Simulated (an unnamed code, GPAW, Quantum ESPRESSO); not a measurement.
**MnAs: valence-band photoemission**

Aim: the valence spectrum of MnAs from He I to hard X-rays, and which orbitals make each feature.

Program: unnamed code, Quantum ESPRESSO 7.5 and GPAW 26.7.0. Level of theory: DFT, LDA, plane-wave PAW, default files, scalar-relativistic, in the first sound run; inputs show where later runs differ. Results are calculated unless marked as measured.

Most raw output is cut from this account.

The database entry behind the starting cell differs from later determinations by our own check (0.1 to 0.3 % short, probably kX units), so it need not match the best structure at ambient conditions.

In doubt: warnings of the run leave room for a lower electronic state (step 3), so energies may not be the lowest and differences between runs may mislead.

## (1) The structure

Symmetry: P6_3/mmc, No. 194, hexagonal system. Conventional cell: a = 3.710 Å, b = 3.710 Å, c = 5.691 Å, α = 90.00°, β = 90.00°, γ = 120.00°. Nearest to As lie 6 Mn at 2.57 Å. Mn has 6 As at 2.57 Å and 2 Mn at 2.85 Å nearest. Farther neighbours are not listed.

## (2) The base run

The base run gives the projected DOS, from which the spectra are built. The DOS is taken on a denser mesh than the density.

The input, input.yaml:

```yaml
crystal:
  lattice:
    - [3.71, 0.0, 0.0]
    - [-1.855, 3.212954248, 0.0]
    - [0.0, 0.0, 5.691]
  atoms:
    - { symbol: As, position: [0.6666666667, 0.3333333333, 0.75] }
    - { symbol: As, position: [0.3333333333, 0.6666666667, 0.25] }
    - { symbol: Mn, position: [0.0, 0.0, 0.5], spin: 4.0 }
    - { symbol: Mn, position: [0.0, 0.0, 0.0], spin: 4.0 }
magnetization:
  spin_polarized: true
kpoints:
  mp_grid: { grid: [12, 12, 6] }
  band_path:
    path:
      - [[0.0, 0.0, 0.0], [0.5, 0.0, 0.0], [0.333333, 0.333333, 0.0], [0.0, 0.0, 0.0], [0.0, 0.0, 0.5], [0.5, 0.0, 0.5], [0.333333, 0.333333, 0.5], [0.0, 0.0, 0.5]]
      - [[0.5, 0.0, 0.5], [0.5, 0.0, 0.0]]
      - [[0.333333, 0.333333, 0.5], [0.333333, 0.333333, 0.0]]
    npoints: 10
scf:
  occupations: { method: fermi_dirac, width: 0.05 }
  n_extra_bands: 12
hamiltonian:
  xc: lda
  pseudopotentials: { kind: paw }
output:
  forces: true
  stress: true
  dos:
    projected: true
    de: 0.05
    e_range: [-30, 12]
    nscf_kmesh: { grid: [18, 18, 12] }
  fatbands: true
```

Launch:

```
> dft run input.yaml --threads 4 --pin off --max-ram 8192MiB --backend cpu --events-out ev --progress --plain --runs-dir out
```

The job ended after 21 s (4 threads of Arm Neoverse V2, shared host; peak memory 0.84 GiB; 79 s of CPU time).

Numbers from this step:

| Property | Result |
| --- | --- |
| free energy | -17229.9970 eV |
| energy at zero smearing | -17229.9843 eV |
| smearing term TS | 0.02535 eV |
| Fermi energy | 12.85 eV |
| magnetization | 5.871 μB |
| absolute magnetization | 6.506 μB |
| site moments | -0.1078, -0.1078, 2.934, 2.934 μB |
| symmetry operations | 24 |
| pressure | -14.17 GPa |
| zero of energy | Fermi level |
| share of occupied states in no projected shell | 0.0122 of the occupied states in the window |
| DOS at the Fermi level | 3.121 states/eV/cell |

The electronic bands at the labelled points (eV, zero at the Fermi level; # counts the bands kept):

| point | up #13 | up #14 | up #15 | up #16 | down #9 | down #10 | down #11 | down #12 |
| --- | --- | --- | --- | --- | --- | --- | --- | --- |
| Γ | -0.20 | 0.58 | 0.58 | 1.48 | -0.05 | -0.05 | 0.64 | 0.64 |
| halfway | -1.34 | -0.43 | -0.40 | 0.62 | -1.03 | 0.28 | 0.64 | 0.88 |
| M | -1.81 | -1.59 | -1.33 | -0.37 | -1.34 | 0.62 | 0.62 | 0.66 |
| halfway | -1.64 | -1.38 | -1.36 | 0.09 | -0.41 | 0.62 | 0.66 | 0.69 |
| K | -1.73 | -1.37 | -0.27 | -0.27 | -0.09 | 0.57 | 0.57 | 0.88 |
| halfway | -1.59 | -0.87 | -0.45 | 1.45 | -0.70 | 0.39 | 0.72 | 0.87 |
| Γ | -0.20 | 0.58 | 0.58 | 1.48 | -0.05 | -0.05 | 0.64 | 0.64 |
| halfway | -0.54 | 0.21 | 1.16 | 1.16 | -0.13 | -0.13 | 0.59 | 0.67 |
| A | -0.90 | -0.90 | 2.11 | 2.11 | 0.25 | 0.25 | 0.25 | 0.25 |
| halfway | -0.63 | -0.63 | 0.50 | 0.50 | -0.12 | -0.12 | 0.40 | 0.40 |
| L | -1.62 | -1.62 | 0.61 | 0.61 | -0.14 | -0.14 | 0.81 | 0.81 |
| halfway | -1.67 | -1.67 | -0.54 | -0.54 | 0.07 | 0.07 | 0.76 | 0.76 |
| H | -1.31 | -1.31 | -1.18 | -1.18 | 0.31 | 0.31 | 0.50 | 0.50 |
| halfway | -0.46 | -0.46 | -0.34 | -0.34 | -0.02 | -0.02 | 0.36 | 0.36 |
| A | -0.90 | -0.90 | 2.11 | 2.11 | 0.25 | 0.25 | 0.25 | 0.25 |
| jump to L | -1.62 | -1.62 | 0.61 | 0.61 | -0.14 | -0.14 | 0.81 | 0.81 |
| halfway | -1.76 | -1.44 | -0.72 | 0.15 | -0.96 | 0.47 | 0.71 | 0.74 |
| M | -1.81 | -1.59 | -1.33 | -0.37 | -1.34 | 0.62 | 0.62 | 0.66 |
| jump to H | -1.31 | -1.31 | -1.18 | -1.18 | 0.31 | 0.31 | 0.50 | 0.50 |
| halfway | -1.56 | -1.52 | -0.81 | -0.81 | 0.08 | 0.45 | 0.45 | 0.88 |
| K | -1.73 | -1.37 | -0.27 | -0.27 | -0.09 | 0.57 | 0.57 | 0.88 |

Of the projections kept (As s, As p, Mn s, Mn d, not projected), the largest for each band there; the rest of the weight can lie on other orbitals:

```
point     up #13     up #14     up #15     up #16    down #9   down #10   down #11   down #12
    Γ  Mn d 0.85  As p 0.95  As p 0.95  As p 0.99  Mn d 0.97  Mn d 0.97  As p 0.96  As p 0.96
    M  Mn d 0.88  Mn d 1.00  Mn d 0.94  Mn d 0.73  Mn d 0.87  Mn d 0.99  Mn d 0.93  Mn d 0.90
    K  Mn d 0.99  Mn d 0.92  Mn d 0.49  Mn d 0.49  Mn d 0.91  Mn d 0.94  Mn d 0.94  Mn d 0.97
    Γ  Mn d 0.85  As p 0.95  As p 0.95  As p 0.99  Mn d 0.97  Mn d 0.97  As p 0.96  As p 0.96
    A  Mn d 0.48  Mn d 0.48  As p 0.76  As p 0.76  Mn d 0.96  Mn d 0.96  Mn d 0.96  Mn d 0.96
    L  Mn d 0.91  Mn d 0.91  As p 0.61  As p 0.61  Mn d 0.87  Mn d 0.87  Mn d 0.98  Mn d 0.98
```

The DOS has structure finer than the step of the table below, so its rows give means over 1 eV, whole bins alone (the curve runs from -14.6 to 6.97 eV). Peaks (eV: height): total -10.7: 5.51, -3.1: 6.53, -1.9: 7.55, 0.7: 7.31; Mn 3d -3.1: 3.52, -1.9: 6.42, 0.7: 6.16, 1.2: 3.81; As 4p -5.2: 1.84, -3.1: 2.72, -2.5: 2.05, -2.1: 2.02; As 4s -10.7: 4.80; Mn 4s -11.8: 0.222, -5.3: 0.305, 6.1: 0.646, 6.7: 0.430.

* holds the states left over by the projection beside any projected weight of its own. Table of DOS by E, zero at the Fermi level; means over each step; values in states/eV/cell:

| E (eV) | total | Mn 3d | As 4p | As 4s | Mn 4s | Mn 4p* |
| --- | --- | --- | --- | --- | --- | --- |
| -14 | 0 | 0 | 0 | 0 | 0 | 0 |
| -13 | 0.211 | 2.7e-4 | 0.00585 | 0.121 | 0.0835 | 2.6e-4 |
| -12 | 0.896 | 0.0113 | 0.0517 | 0.613 | 0.215 | 0.00388 |
| -11 | 2.86 | 0.180 | 0.0805 | 2.43 | 0.150 | 0.0185 |
| -10 | 0.0291 | 0.00265 | 1.5e-4 | 0.0261 | 8.6e-5 | 1.7e-4 |
| -9 | 0 | 0 | 0 | 0 | 0 | 0 |
| -8 | 0 | 0 | 0 | 0 | 0 | 0 |
| -7 | 0 | 0 | 0 | 0 | 0 | 0 |
| -6 | 0.714 | 0.112 | 0.473 | 0.0181 | 0.106 | 0.00515 |
| -5 | 2.30 | 0.444 | 1.55 | 0.0743 | 0.211 | 0.0216 |
| -4 | 2.79 | 1.21 | 1.39 | 0.0522 | 0.0987 | 0.0355 |
| -3 | 4.50 | 2.37 | 1.95 | 0.0309 | 0.0625 | 0.0830 |
| -2 | 6.04 | 4.66 | 1.23 | 0.0214 | 0.0473 | 0.0764 |
| -1 | 2.33 | 1.70 | 0.486 | 0.0591 | 0.0376 | 0.0526 |
| 0 | 3.06 | 2.29 | 0.537 | 0.0844 | 0.0380 | 0.110 |
| 1 | 5.11 | 3.95 | 0.851 | 0.0843 | 0.101 | 0.129 |
| 2 | 2.92 | 1.56 | 1.10 | 0.101 | 0.0701 | 0.0951 |
| 3 | 1.81 | 0.852 | 0.754 | 0.0403 | 0.0782 | 0.0850 |
| 4 | 0.744 | 0.201 | 0.255 | 0.0101 | 0.183 | 0.0948 |
| 5 | 1.28 | 0.0612 | 0.196 | 0.0262 | 0.496 | 0.503 |
| 6 | 1.87 | 0.0794 | 0.242 | 0.0590 | 0.520 | 0.972 |

This run's widths, added to any smearing of the DOS itself: Gaussian 0.3 eV, Lorentzian 0.1 eV. Intensity against binding energy, zero at the Fermi level; values in % of the maximum within 13 eV:

```csv
binding energy (eV),21.2 eV,60 eV,150 eV,1486.7 eV,5414.7 eV
-1,0.626,0.577,0.580,0.585,0.176
0,19.5,19.3,19.4,17.6,4.85
1,31.5,29.8,29.9,28.6,8.08
2,99.4,98.0,98.1,82.8,18.1
3,56.7,39.8,40.5,58.1,20.5
4,39.8,25.4,26.0,43.8,17.3
5,28.4,9.73,10.5,38.8,19.5
6,7.68,2.60,2.83,10.9,5.59
7,0.428,0.239,0.250,0.609,0.324
8,0.219,0.145,0.153,0.420,0.278
9,0.153,0.119,0.132,0.563,0.473
10,0.203,0.238,0.292,2.28,2.22
11,3.89,5.79,7.80,81.8,82.0
12,-,0.964,1.50,21.4,21.2
13,-,0.208,0.321,4.59,4.55
14,-,0.0418,0.0490,0.312,0.287
```

Maxima picked by a test of local sharpness, so broad peaks and shoulders can be missing; peaks within 0.45 eV of a curve's cut are left out. Valence peaks, by row:

```csv
photon energy (eV),binding energy (eV),height (% of the maximum within 13 eV),main shell,its share (%)
21.2,4.9,28.56,As 4p,72.02
21.2,3.25,72.59,Mn 3d,60.35
21.2,2,100,Mn 3d,83.24
21.2,0.55,35.93,Mn 3d,79.88
60,10.75,8.318,Mn 3d,63.44
60,4.75,10.6,Mn 3d,91.63
60,3.25,52.77,Mn 3d,97.74
60,1.95,100,Mn 3d,99.37
60,0.55,34.17,Mn 3d,98.91
150,10.75,10.71,As 4s,49.64
150,4.8,11.35,Mn 3d,84.56
150,3.25,53.59,Mn 3d,95.68
150,1.95,100,Mn 3d,98.77
150,0.55,34.31,Mn 3d,97.93
1487,10.8,100,As 4s,94.31
1487,5.2,39.42,As 4p,75.75
1487,4.95,38.8,As 4p,75
1487,3.25,73.41,As 4p,54.85
1487,2.05,83.8,Mn 3d,67.94
1487,0.6,33,Mn 3d,60.85
5415,10.8,100,As 4s,97.97
5415,5.2,20.04,As 4p,76.04
5415,3.25,25.34,As 4p,81.08
5415,2.45,20.96,As 4p,79.58
5415,0.6,9.592,As 4p,54.01
```

Shapes are the site's partial DOS without matrix elements, which overweights lines from ligand s bands. Table of intensity by emission energy less the core level's binding energy, zero at the Fermi level; read off at these points; values in % of the unpolarised maximum:

| emission energy less the core level's binding energy (eV) | As K-beta valence | As K-beta valence, E along x | As K-beta valence, E along y | As K-beta valence, E along z | As L3-N1 | Mn L-alpha |
| --- | --- | --- | --- | --- | --- | --- |
| -14.50 | 2.22 | 2.20 | 2.20 | 2.26 | 3.58 | 0.114 |
| -14.00 | 2.58 | 2.55 | 2.55 | 2.63 | 5.28 | 0.130 |
| -13.50 | 3.06 | 3.02 | 3.02 | 3.15 | 8.84 | 0.152 |
| -13.00 | 3.75 | 3.67 | 3.67 | 3.88 | 16.6 | 0.192 |
| -12.50 | 4.63 | 4.52 | 4.52 | 4.84 | 29.3 | 0.290 |
| -12.00 | 5.58 | 5.43 | 5.43 | 5.89 | 47.5 | 0.563 |
| -11.50 | 6.37 | 6.17 | 6.17 | 6.76 | 74.2 | 1.37 |
| -11.00 | 6.75 | 6.54 | 6.54 | 7.15 | 99.2 | 3.59 |
| -10.50 | 6.79 | 6.63 | 6.63 | 7.09 | 76.1 | 3.04 |
| -10.00 | 6.93 | 6.85 | 6.85 | 7.08 | 33.5 | 0.750 |
| -9.50 | 7.51 | 7.49 | 7.49 | 7.53 | 15.2 | 0.441 |
| -9.00 | 8.65 | 8.69 | 8.69 | 8.56 | 8.50 | 0.420 |
| -8.50 | 10.5 | 10.5 | 10.5 | 10.2 | 5.49 | 0.461 |
| -8.00 | 13.2 | 13.4 | 13.4 | 12.8 | 3.91 | 0.543 |
| -7.50 | 17.4 | 17.7 | 17.7 | 16.9 | 3.01 | 0.677 |
| -7.00 | 24.2 | 24.6 | 24.6 | 23.2 | 2.54 | 0.917 |
| -6.50 | 34.8 | 35.5 | 35.5 | 33.4 | 2.49 | 1.58 |
| -6.00 | 49.9 | 50.8 | 50.8 | 48.1 | 3.04 | 3.96 |
| -5.50 | 66.6 | 67.4 | 67.4 | 65.0 | 4.06 | 8.12 |
| -5.00 | 79.7 | 80.3 | 80.3 | 78.3 | 4.75 | 11.8 |
| -4.50 | 88.2 | 89.2 | 89.2 | 86.1 | 4.60 | 15.7 |
| -4.00 | 94.9 | 96.1 | 96.1 | 92.4 | 4.04 | 30.4 |
| -3.50 | 99.5 | 100 | 100 | 98.3 | 3.47 | 49.0 |
| -3.32 | 100.0 | 100 | 100 | 99.3 | 3.26 | 53.4 |
| -3.22 | 99.9 | 100 | 100 | 99.5 | 3.14 | 54.3 |
| -3.00 | 98.7 | 98.6 | 98.6 | 98.7 | 2.87 | 53.6 |
| -2.50 | 91.0 | 90.4 | 90.4 | 92.1 | 2.40 | 73.0 |
| -2.00 | 77.7 | 76.4 | 76.4 | 80.0 | 2.46 | 99.6 |
| -1.50 | 62.6 | 61.3 | 61.3 | 65.0 | 2.98 | 68.9 |
| -1.00 | 49.8 | 48.6 | 48.6 | 51.7 | 3.55 | 41.9 |
| -0.50 | 39.3 | 38.1 | 38.1 | 40.8 | 3.67 | 38.7 |
| 0.00 | 29.6 | 28.7 | 28.7 | 30.7 | 2.68 | 23.2 |
| 0.50 | 21.4 | 20.7 | 20.7 | 22.0 | 1.39 | 5.80 |
| 1.00 | 15.5 | 15.1 | 15.1 | 15.9 | 0.796 | 2.36 |

Window up to 7.0 eV. Shell moments, by row:

| element | shell | occupied states an atom | centre of occupied part (eV) | rms width of occupied part (eV) | centre up to the window's top (eV) | rms width up to the window's top (eV) |
| --- | --- | --- | --- | --- | --- | --- |
| As | 4s | 1.746 | -10.48 | 2.407 | -9.114 | 4.706 |
| As | 4p | 3.732 | -3.566 | 1.794 | -1.512 | 3.372 |
| Mn | 4s | 0.5144 | -7.499 | 4.015 | 0.2181 | 6.641 |
| Mn | 4p* | 0.1713 | -2.917 | 2.603 | 4.492 | 3.203 |
| Mn | 3d | 5.826 | -2.408 | 1.634 | -0.8459 | 2.373 |

Table of broadened DOS, unweighted empty DOS by E, zero at the Fermi level; read off at these points:

```csv
E (eV),"broadened DOS, unweighted empty DOS (states/eV/cell)"
-0.75,0.00115
-0.50,0.0401
-0.25,0.419
0.00,1.66
0.25,3.28
0.50,4.85
0.75,5.70
1.00,5.09
1.25,4.28
1.50,3.54
1.75,3.10
2.00,3.09
2.25,2.82
2.50,2.31
2.75,1.98
3.00,1.74
3.25,1.61
3.50,1.39
3.75,0.984
4.00,0.654
4.25,0.567
4.50,0.719
4.75,0.994
5.00,1.29
5.25,1.56
5.50,1.71
5.75,1.81
6.00,1.95
6.25,1.93
```

Recipe: projected DOS times atomic cross section and asymmetry factor (unpolarised light, 45° from the beam), occupied states only, Fermi edge at 300 K, a Lorentzian width of 0.1 eV growing by 0 eV per eV of binding energy, and a resolution of 0.3 eV. Curves are cut 10 eV under the photon energy, above any shell that the free atom's threshold puts out of reach, or at the lower edge of the window: 11.2 eV at 21.2 eV, 14.7 eV at 60 eV, 14.7 eV at 150 eV, 14.7 eV at 1486.7 eV and 14.7 eV at 5414.7 eV. A star in tables and legends marks shells that hold the states left over by the projection (1.2 % of the filled ones), a stand-in for orbitals that the files don't project on. Matrix elements of the solid and inelastic losses aren't modelled, nor non-dipole terms, which matter above 3 keV.

How the area divides among the shells (%):

| shell | 21.2 eV | 60 eV | 150 eV | 1486.7 eV | 5414.7 eV |
| --- | --- | --- | --- | --- | --- |
| As 4s | 0.1 | 1.5 | 2.6 | 27.4 | 54.7 |
| As 4p | 34.3 | 1.7 | 3.2 | 35.8 | 35.2 |
| Mn 4s | 0.1 | 0.2 | 0.3 | 2.6 | 4.4 |
| Mn 3d | 65.4 | 96.6 | 93.9 | 33.9 | 5.6 |

Cross sections used, in Mb an electron:

```csv
shell,21.2 eV,60 eV,150 eV,1486.7 eV,5414.7 eV
As 4s,0.0061,0.085,0.034,9.1e-4,6.7e-5
As 4p,1.3,0.033,0.017,5.2e-4,1.8e-5
Mn 4s,0.060,0.045,0.014,3.0e-4,1.8e-5
Mn 3d,1.2,1.3,0.32,2.8e-4,1.6e-6
```

At this lattice the functional leaves a pressure of -14.2 GPa, which narrows the bands against the functional's own equilibrium. At the Fermi level the DOS is 3.12 states/eV a cell, and on the broadened curves Mn 3d holds 77 % of the total there.

## (3) Antiparallel moments

The spectrum can hang on the magnetic order, so an antiparallel start is tried.

input.yaml: that of step 2 with these lines changed.

```diff
@@ -9,3 +9,3 @@
     - { symbol: Mn, position: [0.0, 0.0, 0.5], spin: 4.0 }
-    - { symbol: Mn, position: [0.0, 0.0, 0.0], spin: 4.0 }
+    - { symbol: Mn, position: [0.0, 0.0, 0.0], spin: -4.0 }
 magnetization:
```

The job ended after 28 s (4 threads; peak memory 1.1 GiB).

Numbers from this step:

| Item | Value |
| --- | --- |
| free energy | -17229.8759 eV |
| energy at zero smearing | -17229.8584 eV |
| smearing term TS | 0.03494 eV |
| Fermi energy | 12.71 eV |
| absolute magnetization | 6.107 μB |
| site moments | -8.83e-7, -8.83e-7, 2.802, -2.802 μB |
| symmetry operations | 12 |
| pressure | -15.68 GPa |
| share of occupied states in no projected shell | 0.0124 of the occupied states in the window |
| DOS at the Fermi level | 3.921 states/eV/cell |

Electronic bands along the path, in eV, zero at the Fermi level; # counts the bands kept:

```
    point  up #11  up #12  up #13  up #14  down #11  down #12  down #13  down #14
        Γ    0.56    0.56    0.74    0.74      0.56      0.56      0.74      0.74
  halfway   -0.91   -0.14    0.46    1.02     -0.91     -0.14      0.46      1.02
        M   -1.47   -0.58   -0.26    0.96     -1.47     -0.58     -0.26      0.96
  halfway   -1.21   -0.49   -0.32    0.86     -1.21     -0.49     -0.32      0.86
        K   -1.23   -0.43   -0.43    0.57     -1.23     -0.43     -0.43      0.57
  halfway   -0.59   -0.49    0.65    0.72     -0.59     -0.49      0.65      0.72
        Γ    0.56    0.56    0.74    0.74      0.56      0.56      0.74      0.74
  halfway    0.22    0.39    0.39    1.16      0.22      0.39      0.39      1.16
        A   -0.86    0.31    0.31    0.79     -0.86      0.31      0.31      0.79
  halfway   -0.85    0.10    0.15    0.89     -0.85      0.10      0.15      0.89
        L   -1.49   -0.11    0.87    0.90     -1.49     -0.11      0.87      0.90
  halfway   -1.53   -0.20    0.49    0.53     -1.53     -0.20      0.49      0.53
        H   -1.56    0.01    0.01    0.52     -1.56      0.01      0.01      0.52
  halfway   -0.88   -0.26    0.17    0.81     -0.88     -0.26      0.16      0.81
        A   -0.86    0.31    0.31    0.79     -0.86      0.31      0.31      0.79
jump to L   -1.49   -0.11    0.87    0.90     -1.49     -0.11      0.87      0.90
  halfway   -1.47   -0.29    0.19    0.95     -1.47     -0.29      0.19      0.95
        M   -1.47   -0.58   -0.26    0.96     -1.47     -0.58     -0.26      0.96
jump to H   -1.56    0.01    0.01    0.52     -1.56      0.01      0.01      0.52
  halfway   -1.42   -0.17   -0.17    0.56     -1.42     -0.17     -0.17      0.56
        K   -1.23   -0.43   -0.43    0.57     -1.23     -0.43     -0.43      0.57
```

Of the projections kept (As s, As p, Mn s, Mn d, not projected), the largest for each band there; the rest of the weight can lie on other orbitals:

```
point     up #11     up #12     up #13     up #14   down #11   down #12   down #13   down #14
    Γ  Mn d 0.98  Mn d 0.98  As p 0.95  As p 0.95  Mn d 0.98  Mn d 0.98  As p 0.95  As p 0.95
    M  Mn d 0.88  Mn d 0.84  Mn d 0.90  Mn d 0.99  Mn d 0.88  Mn d 0.84  Mn d 0.90  Mn d 0.99
    K  Mn d 0.80  Mn d 0.77  Mn d 0.77  Mn d 0.82  Mn d 0.80  Mn d 0.77  Mn d 0.77  Mn d 0.82
    Γ  Mn d 0.98  Mn d 0.98  As p 0.95  As p 0.95  Mn d 0.98  Mn d 0.98  As p 0.95  As p 0.95
    A  Mn d 0.46  Mn d 0.96  Mn d 0.96  Mn d 0.67  Mn d 0.46  Mn d 0.96  Mn d 0.96  Mn d 0.67
    L  Mn d 0.90  Mn d 0.87  As p 0.62  Mn d 0.98  Mn d 0.90  Mn d 0.87  As p 0.62  Mn d 0.98
```

This run's widths, added to any smearing of the DOS itself: Gaussian 0.1 eV, Lorentzian 0.1 eV plus 0.08 an eV of depth. Intensity against binding energy, zero at the Fermi level; values in % of the maximum within 13 eV:

```
binding energy (eV)  21.2 eV  150 eV  400 eV  1486.7 eV  8047.8 eV
               -1.0     1.61    1.51    1.62       1.94      0.639
               -0.5     2.86    2.94    3.09       3.36      0.970
                0.0     29.8    36.3    37.1       34.4       7.95
                0.5     37.6    47.5    48.3       44.2       10.5
                1.0     38.4    40.9    42.3       41.4       8.62
                1.5     72.8    97.9    97.9       79.9       12.6
                2.0     66.6    76.7    78.2       70.8       12.4
                2.5     85.4    65.1    70.9       86.1       19.3
                3.0     89.1    58.8    65.9       89.1       21.8
                3.5     82.9    47.8    55.5       83.1       22.2
                4.0     46.9    19.0    24.5       48.3       16.0
                4.5     48.2    14.5    20.9       50.3       18.5
                5.0     53.3    12.1    19.8       55.6       21.3
                5.5     35.4    7.45    12.7       37.9       15.2
                6.0     13.2    3.19    5.21       15.0       6.51
                6.5     4.91    1.55    2.38       6.64       3.52
                7.0     2.74    1.07    1.63       4.80       3.14
                7.5     1.84   0.866    1.37       4.47       3.47
                8.0     1.36   0.795    1.34       4.92       4.34
                8.5     1.10   0.829    1.51       6.24       5.99
                9.0    0.973    1.01    2.00       9.09       9.23
                9.5     1.00    1.54    3.24       15.7       16.6
               10.0     1.39    3.13    6.87       34.6       37.2
               10.5     2.55    6.96    15.6       80.2       86.7
               11.0     2.56    6.94    16.3       85.8       92.4
               11.5        -    4.41    10.9       58.3       62.3
               12.0        -    2.76    6.97       37.8       40.1
               12.5        -    1.72    4.36       23.6       25.0
               13.0        -    1.01    2.49       13.3       14.0
               13.5        -   0.612    1.43       7.41       7.76
               14.0        -   0.420   0.940       4.71       4.90
```

Maxima picked by a test of local sharpness, so broad peaks and shoulders can be missing; peaks within 0.45 eV of a curve's cut are left out. Valence peaks, by row:

```csv
photon energy (eV),binding energy (eV),height (% of the maximum within 13 eV),main shell,its share (%)
21.2,4.95,53.94,As 4p,91.16
21.2,3.25,100,As 4p,73.17
21.2,2.65,87.38,As 4p,72.18
21.2,1.95,66.94,Mn 3d,49.93
21.2,1.5,74.08,Mn 3d,56.59
21.2,0.2,58.23,Mn 3d,51.85
150,10.7,7.789,As 4s,63.84
150,3.25,65.24,Mn 3d,95.75
150,2.3,69.77,Mn 3d,97.4
150,1.85,82.57,Mn 3d,98.53
150,1.5,100,Mn 3d,98.71
150,0.2,72.47,Mn 3d,98.1
400,10.75,17.84,As 4s,81.96
400,3.25,73.38,Mn 3d,80.71
400,2.35,73.87,Mn 3d,86.61
400,1.85,83.26,Mn 3d,92.65
400,1.5,100,Mn 3d,93.6
400,0.2,73.74,Mn 3d,91.41
1487,10.75,92.59,As 4s,94.42
1487,4.95,56.28,As 4p,75.19
1487,3.25,100,As 4p,62.96
1487,2.65,87.29,As 4p,62.18
1487,1.9,71.93,Mn 3d,57.51
1487,1.5,81.34,Mn 3d,62.11
1487,0.2,67.42,Mn 3d,53.97
8048,10.75,100,As 4s,97.62
8048,4.95,21.43,As 4p,58.81
8048,3.3,24.7,As 4p,75.99
8048,1.45,13.04,As 4p,63.76
8048,0.2,15.41,As 4p,46.04
```

Spectra as before, but with a recipe of its own (widths, and in some runs the light), which changes peak heights and what is resolved: Gaussian 0.1 eV, Lorentzian 0.1 eV plus 0.08 times the binding energy, linear light, analyser at 0°, Fermi edge at 20 K; some photon energies differ too.

The two runs compared:

```csv
quantity,this run,base run,difference
DOS at the Fermi level (states/eV/cell),3.9215,3.1207,0.801
```

(Continued in part 2 of 3.)

[Logs are printed without paths, hosts, clocks, repeated set-up lines and the standing remarks that a program may print on its own settings, such as how far it seeks lower states.]

[Hosts, paths, dates, database ids (printed as entryN), source tags and the programs' standing remarks are cut or masked in the printed files.]

[Maps of the electrostatic potential energy from the unnamed code leave out the sawtooth potential of an applied field or a dipole correction, so their vacuum need not be flat; work functions include it.]

[Peak lists hold at most the 14 tallest peaks of each spectrum; further lines can be left out.]
